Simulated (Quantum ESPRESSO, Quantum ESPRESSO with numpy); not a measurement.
## NaI: polar coupling, polarons and model mobilities

Wanted: Fröhlich constants, polaron energies and a first estimate of mobilities in NaI.

Program: Quantum ESPRESSO 7.5. Level of theory: DFT PBEsol, scalar-relativistic, plane waves, PseudoDojo norm-conserving pseudopotentials. Results are calculated unless marked as measured.

## 1. Starting point

Symmetry: Fm-3m, No. 225, cubic system. Conventional cell: a = 6.473 Å, b = 6.473 Å, c = 6.473 Å, α = 90.00°, β = 90.00°, γ = 90.00°. Nearest to Na lie 6 I at 3.24 Å. I has 6 Na at 3.24 Å nearest. Farther neighbours and most contacts between anions are not listed.

## 2. Ground state

The self-consistent density of the unstrained cell, on which its band runs build.

scf.in reads:

```
 &control
    calculation='scf',
    prefix='x',
    outdir='./tmp',
    pseudo_dir='./pseudo',
    tprnfor=.true.,
    tstress=.true.,
 /
 &system
    ibrav=0,
    nat=2,
    ntyp=2,
    ecutwfc=88.0,
    occupations='fixed',
    nbnd=10,
 /
 &electrons
    conv_thr=1.0d-12,
    mixing_beta=0.7,
    electron_maxstep=100,
 /
ATOMIC_SPECIES
 Na     22.9898  Na.upf
 I     126.9045  I.upf
CELL_PARAMETERS angstrom
     0.000000000    3.236400000    3.236400000
     3.236400000    0.000000000    3.236400000
     3.236400000    3.236400000    0.000000000
ATOMIC_POSITIONS crystal
 Na     0.000000000   0.000000000   0.000000000
 I      0.500000000   0.500000000   0.500000000
K_POINTS automatic
 6 6 6 0 0 0
```

On the command line:

```bash
> OMP_NUM_THREADS=1 mpirun -n 4 pw.x -nk 4 -in scf.in > scf.out
```

Log:

```text
Program PWSCF v.7.5

     This program is part of the open-source Quantum ESPRESSO suite
     for quantum simulation of materials; please cite
         "P. Giannozzi et al., J. Phys.:Condens. Matter 21 395502 (2009);
         "P. Giannozzi et al., J. Phys.:Condens. Matter 29 465901 (2017);
         "P. Giannozzi et al., J. Chem. Phys. 152 154105 (2020);
     in publications or presentations arising from this work. More details at

     Message from routine setup:
[...]
Total force =     0.000000     Total SCF correction =     0.000000

     Computing stress (Cartesian axis) and pressure

          total   stress  (Ry/bohr**3)                   (kbar)     P=       -5.20
  -0.00003537   0.00000000   0.00000000           -5.20        0.00        0.00
   0.00000000  -0.00003537   0.00000000            0.00       -5.20        0.00
   0.00000000   0.00000000  -0.00003537            0.00        0.00       -5.20

     Writing all to output data dir ./tmp/x.save/ :
     XML data file, charge density, pseudopotentials, collected wavefunctions

   JOB DONE.
[key lines of the parts left out:]
!    total energy              =    -117.35225251 Ry
convergence has been achieved in  10 iterations
```

The job ended after 8.1 s (4 MPI ranks of Arm Neoverse V1, shared host; peak memory 0.1 GiB; 32 s of CPU time).

This step gave:

```
free energy                  : -1596.6587 eV
energy per atom              : -798.3294 eV
volume per atom              : 33.90 Å³
pressure                     : -0.52 GPa
gap on the ground-state mesh : 3.506 eV
```

At this level the gap is 3.51 eV on the k-mesh of the self-consistent run, which can miss the band edges.

## 3. Curvature at the band edges

The curvature is taken from levels at small steps around each extremum, in 13 directions and at two step lengths.

bands.in reads:

```
 &control
  verbosity = 'high'
    calculation='bands',
    prefix='x',
    outdir='./tmp',
    pseudo_dir='./pseudo',
 /
 &system
  nbnd = 16
    ibrav=0,
    nat=2,
    ntyp=2,
    ecutwfc=88.0,
    occupations='fixed',
 /
 &electrons
  diago_full_acc = .true.
  diago_thr_init = 1.0d-9
    conv_thr=1.0d-12,
    mixing_beta=0.7,
    electron_maxstep=100,
 /
ATOMIC_SPECIES
 Na     22.9898  Na.upf
 I     126.9045  I.upf
CELL_PARAMETERS angstrom
     0.000000000    3.236400000    3.236400000
     3.236400000    0.000000000    3.236400000
     3.236400000    3.236400000    0.000000000
ATOMIC_POSITIONS crystal
 Na     0.000000000   0.000000000   0.000000000
 I      0.500000000   0.500000000   0.500000000
K_POINTS crystal
 159
   0.000000000  0.000000000  0.000000000 1
   0.000000000  0.004120712  0.004120712 1
   0.004120712  0.000000000  0.004120712 1
   0.004120712  0.004120712  0.000000000 1
   0.002913784  0.002913784  0.005827567 1
  -0.002913784  0.002913784  0.000000000 1
   0.002913784  0.005827567  0.002913784 1
  -0.002913784  0.000000000  0.002913784 1
      [... 151 more points cut here ...]
```

On the command line:

```bash
> OMP_NUM_THREADS=1 mpirun -n 4 pw.x -nk 4 -in bands.in > bands.out
```

Log:

```text
[banner, memory and clock lines left out]
Program PWSCF v.7.5

     Atomic positions and unit cell read from directory:
     ./tmp/x.save/

     Message from routine setup:
     using ibrav=0 with symmetry is DISCOURAGED, use correct ibrav instead

     G-vector sticks info

     bravais-lattice index     =            0
     lattice parameter (alat)  =       8.6492  a.u.
     unit-cell volume          =     457.5233 (a.u.)^3
     number of atoms/cell      =            2
     number of atomic types    =            2
     number of electrons       =        16.00
[...]
k = 0.0058 0.0000-0.0000 (  6375 PWs)   bands (ev):

   -48.4980 -20.5844 -20.5844 -20.5844  -9.3537   1.7084   1.7090   1.7090
[...]
k = 0.0000 0.0058-0.0000 (  6375 PWs)   bands (ev):

[...]
k =-0.0000 0.0000 0.0058 (  6375 PWs)   bands (ev):

[...]
[... levels at further points cut ...]
          k = 0.0126-0.0126-0.0126 (  6375 PWs)   bands (ev):

   -48.4980 -20.5844 -20.5844 -20.5844  -9.3529   1.6975   1.7081   1.7081
     5.2281   9.5783   9.5948   9.5948  11.4846  11.4846  12.0668  13.2524

     XML data file, pseudopotentials, collected wavefunctions
```

Wall time 54 s (4 MPI ranks); peak memory 0.08 GiB.

Numbers from this step:

* gap: 3.506 eV
* least direct gap at the extrema: 3.506 eV

Principal masses from central differences at 0.008 and 0.03 1/Å; none where several bands meet, where no mass tensor could be fitted or where the gap at the point is too small for a parabola; 0.04 and 0.08 1/Å away from Γ, extrapolated to zero step, since the plane-wave count jumps with k. Band extrema:

```
      band  point  k1    k2    k3  valleys in the zone  degeneracy  E - E_VBM (eV)  direct gap there (eV)  m1 (m_e)  m2 (m_e)  m3 (m_e)  DOS mass of one valley (m_e)  conductivity mass (m_e)  non-parabolicity (1/eV)
conduction      Γ   0     0     0                    1           1           3.506                  3.506     0.261     0.261     0.261                         0.261                    0.261                        -
conduction      X   0  -0.5  -0.5                    3           1           4.446                  5.201     0.388     0.388     0.608                         0.451                    0.442                        -
   valence      Γ   0     0     0                    1           3               0                  3.506         -         -         -                             -                        -                        -
```

The refined gap is 3.506 eV, within a few meV of the value on the ground-state mesh. The valence top is threefold here, which spin–orbit coupling would split.

## 4. Deformation potentials

Levels of different cells share no zero. Differences between bands need none; single edges are taken against the potential at the nuclei and a deep semicore band.

This step: DFT PBEsol, scalar-relativistic, plane waves, PseudoDojo norm-conserving pseudopotentials (Quantum ESPRESSO with numpy post-processing).

This step gave:

| Quantity | Value |
| --- | --- |
| bulk modulus | 14.6 GPa |
| conduction volume potential | -1.295 eV, from the deepest semicore band |
| valence volume potential | 1.2 eV, from the deepest semicore band |
| C11 | 30.4 GPa |
| C12 | 6.8 GPa |
| C44 | 6.7 GPa |
| shear deformation potential b | 0.418 eV (Bir-Pikus, valence band at Γ) |
| shear deformation potential d | -2.526 eV (Bir-Pikus, valence band at Γ) |
| effective acoustic potentials | 1.29, 3.4 eV, electrons and holes, as the scattering model takes them: the volume part, with a shear part where a uniaxial potential or b and d were obtained; below cubic symmetry the r.m.s. over the strain directions that were run, each counted once |
| volume deformation potential of the gap | -2.495 eV, dE_gap/dlnV |
| pressure coefficient of the gap | 170.5 meV/GPa |

Central differences at +-0.01; hydro per unit volume strain; trig: xy = yz = xz; mean over a degenerate set; potential at the nuclei: smooth potential under a Gaussian of 0.2 Å, mean over atoms; neither reference gives absolute potentials. Deformation, by row:

```
strain        band  point  kx (Å⁻¹)  ky (Å⁻¹)  kz (Å⁻¹)  dE/d(strain), from the electrostatic potential at the nuclei (eV)  the same from the deepest semicore band (eV)  lowest branch less the mean (eV)  highest branch less the mean (eV)
 hydro  conduction      Γ         0         0         0                                                             -2.381                                        -1.295                                 -                                  -
 hydro     valence      Γ         0         0         0                                                              0.115                                           1.2                                 0                                  0
    zz  conduction      Γ         0         0         0                                                             -2.377                                        -1.291                                 -                                  -
    zz     valence      Γ         0         0         0                                                              0.115                                         1.201                            -0.418                              0.837
  trig  conduction      Γ         0         0         0                                                             -0.022                                        -0.021                                 -                                  -
  trig     valence      Γ         0         0         0                                                              0.007                                         0.008                            -8.752                              4.376
```

One per cent more volume, by uniform scaling, moves the gap of 3.51 eV by -25 meV.

## 5. Linear response at Γ

The response to fields and displacements at Γ gives ε∞, the Born charges and the optical modes.

This step: DFT PBEsol, scalar-relativistic, plane waves, PseudoDojo norm-conserving pseudopotentials (Quantum ESPRESSO 7.5).

ph.in reads:

```
phonons
 &inputph
    prefix='x',
    outdir='./tmp',
    fildyn='g.dyn',
    tr2_ph=1.0d-16,
    epsil=.true.,
 /
0.000000000 0.000000000 0.000000000
```

scf.in is that of step 2.

On the command line:

```bash
> OMP_NUM_THREADS=1 mpirun -n 4 ph.x -nk 4 -in ph.in > ph.out
```

Log:

```text
[banner, memory and clock lines left out]
Program PHONON v.7.5

     ./tmp/x.save/

     IMPORTANT: XC functional enforced from input :
     Exchange-correlation= PBESOL
                           (   1   4  10   8   0   0   0)
     Any further DFT definition will be discarded
     Please, verify this is what you really want

     G-vector sticks info

     Reading collected, re-writing distributed wavefunctions in ./tmp/

     Number and degeneracy of irreps per q-point
       N         xq(1)         xq(2)         xq(3)   N irreps
[...]
freq (    1) =       0.572064 [THz] =      19.082014 [cm-1]
     freq (    2) =       0.572064 [THz] =      19.082014 [cm-1]
     freq (    3) =       0.572064 [THz] =      19.082014 [cm-1]
     freq (    4) =       3.572910 [THz] =     119.179432 [cm-1]
     freq (    5) =       3.572910 [THz] =     119.179432 [cm-1]
     freq (    6) =       3.572910 [THz] =     119.179432 [cm-1]
 **************************************************************************

     Mode symmetry, O_h (m-3m)  point group:

     freq (   1-   3) =         19.1  [cm-1]   --> T_1u G_15  G_4- I
     freq (   4-   6) =        119.2  [cm-1]   --> T_1u G_15  G_4- I
```

Wall time 2.2 min (4 MPI ranks); peak memory 0.31 GiB; 8.9 min of CPU time.

This step gave:

```
Γ frequencies : 19.08, 19.08, 19.08, 119.2, 119.2, 119.2 cm⁻¹ (negative: imaginary), no sum rule, no LO-TO term
Γ symmetry    : T_1u G_15 G_4- I, T_1u G_15 G_4- I, T_1u G_15 G_4- I, T_1u G_15 G_4- I, T_1u G_15 G_4- I, T_1u G_15 G_4- I
```

ε∞:

```
3.45 0.00 0.00
0.00 3.45 0.00
0.00 0.00 3.45
```

Born charge (rows field, columns displacement), before the sum rule (e), principal values of the symmetric part by kind of site:

```
atom  atoms with these values    low  middle   high   mean
 Na1                        1   1.20    1.20   1.20   1.20
  I2                        1  -1.21   -1.21  -1.21  -1.21
```

In full for Na1:

```
1.20 0.00 0.00
0.00 1.20 0.00
0.00 0.00 1.20
```

Normalised displacements of the dynamical-matrix file; no sum rule. The modes at Γ (shares of kinetic energy by element, %):

```
mode  frequency (cm⁻¹)          symmetry  Na %  I %
   1              19.1  T_1u G_15 G_4- I    10   90
   2              19.1  T_1u G_15 G_4- I    10   90
   3              19.1  T_1u G_15 G_4- I    10   90
   4             119.2  T_1u G_15 G_4- I    90   10
   5             119.2  T_1u G_15 G_4- I    90   10
   6             119.2  T_1u G_15 G_4- I    90   10
```

Displacements in mode 2 (19.1 cm⁻¹), the largest set to 1:
```
Na1 -0.79 -0.30  0.21
I2  -1.00 -0.38  0.26
```

Displacements in mode 5 (119.2 cm⁻¹), the largest set to 1:
```
Na1 -1.00 -0.52  0.30
I2   0.14  0.08 -0.04
```

The three lowest modes stand at up to 19 cm⁻¹ in size, where pure translations would give zero.

## 6. Modes, infrared intensities and the static constant

The dynamical matrix is diagonalised with the sum rule, and the modes' dipoles give the ionic part of the static constant.

dynmat.in reads:

```
 &input
    fildyn='g.dyn',
    asr='simple',
    fileig='dynmat.eig',
    lperm=.true.,
 /
```

On the command line:

```bash
> dynmat.x -in dynmat.in > dynmat.out
```

Log:

```text
[banner, memory and clock lines left out]
Program DYNMAT v.7.5

     Reading Dynamical Matrix from file g.dyn
     ...Force constants read
     ...epsilon and Z* read
     A direction for q was not specified:TO-LO splitting will be absent

     Polarizability (A^3 units)
     multiply by 0.550164 for Clausius-Mossotti correction
        13.233956   -0.000000   -0.000000
         0.000000   13.233956   -0.000000
        -0.000000   -0.000000   13.233956

     IR activities are in (D/A)^2/amu units

# mode   [cm-1]    [THz]      IR
    1     -0.00   -0.0000    0.0000
    2      0.00    0.0000    0.0000
    3      0.00    0.0000    0.0000
    4    107.97    3.2368    1.7169
    5    107.97    3.2368    1.7169
    6    107.97    3.2368    1.7169

Electronic dielectric permittivity tensor (relative, adimensional)
[...]
... with zone-center polar mode contributions
[...]
0.000000    8.086406    0.000000
        -0.000000    0.000000    8.086406
```

Run time: 0.47 s. Hardware: 1 thread; peak memory 0.31 GiB.

Numbers from this step:

| Item | Value |
| --- | --- |
| frequencies | 0, 0, 0, 108.0, 108.0, 108.0 cm⁻¹ |

Unit eigenvectors of the mass-weighted matrix after the sum rule; no LO-TO term. Modes at Γ, with each element's share of the kinetic energy:

```
mode  frequency (cm⁻¹)          symmetry  Na %  I %
   1               0.0  T_1u G_15 G_4- I    15   85
   2               0.0  T_1u G_15 G_4- I    15   85
   3               0.0  T_1u G_15 G_4- I    15   85
   4             108.0  T_1u G_15 G_4- I    85   15
   5             108.0  T_1u G_15 G_4- I    85   15
   6             108.0  T_1u G_15 G_4- I    85   15
```

Displacements in mode 4 (108.0 cm⁻¹), the largest set to 1:
```
Na1  0.00  0.00  1.00
I2   0.00  0.00 -0.18
```

Each mode apart, no LO-TO term. Lines of the infrared spectrum (strongest = 100):

```
position (cm⁻¹)  lines merged             label  IR intensity, relative
            108             3  T_1u G_15 G_4- I                     100
```

ε₀ (ions relaxed, fixed cell):

```
8.09 0.00 0.00
0.00 8.09 0.00
0.00 0.00 8.09
```

The highest mode in this list at Γ, 108.0 cm⁻¹, is mostly motion of Na (85 % of the kinetic energy). The strongest infrared line lies at 108 cm⁻¹ (T_1u G_15 G_4- I).

## 7. Zone-centre modes with the field of longitudinal waves

dynmat.in reads:

```
 &input
    fildyn='g.dyn',
    asr='simple',
    fileig='dynmat.eig',
    q(1)=1.0,
    q(2)=0.0,
    q(3)=0.0,
 /
```

On the command line:

```bash
> dynmat.x -in dynmat.in > dynmat.out
```

Log:

```text
[banner, memory and clock lines left out]
Program DYNMAT v.7.5

     Reading Dynamical Matrix from file g.dyn
     ...Force constants read
     ...epsilon and Z* read

     Polarizability (A^3 units)
     multiply by 0.550164 for Clausius-Mossotti correction
        13.233956   -0.000000   -0.000000
         0.000000   13.233956   -0.000000
        -0.000000   -0.000000   13.233956

     IR activities are in (D/A)^2/amu units

# mode   [cm-1]    [THz]      IR
    1     -0.00   -0.0000    0.0000
    2     -0.00   -0.0000    0.0000
    3     -0.00   -0.0000    0.0000
    4    107.97    3.2368    1.7169
    5    107.97    3.2368    1.7169
    6    165.22    4.9533    1.7169
```

The job ended after 0.46 s (1 thread; peak memory 0.31 GiB).

This step gave:

- frequencies: 0, 0, 0, 108.0, 108.0, 165.2 cm⁻¹

(Part 1 of 2 ends here.)

[Launcher and loader lines and one remark on files are left out of these logs.]

[Logs are printed without paths, hosts, clocks, repeated set-up lines and the standing remarks that a program may print on its own settings, such as how far it seeks lower states.]

[Hosts, paths, dates, database ids (printed as entryN), source tags and the programs' standing remarks are cut or masked in the printed files.]
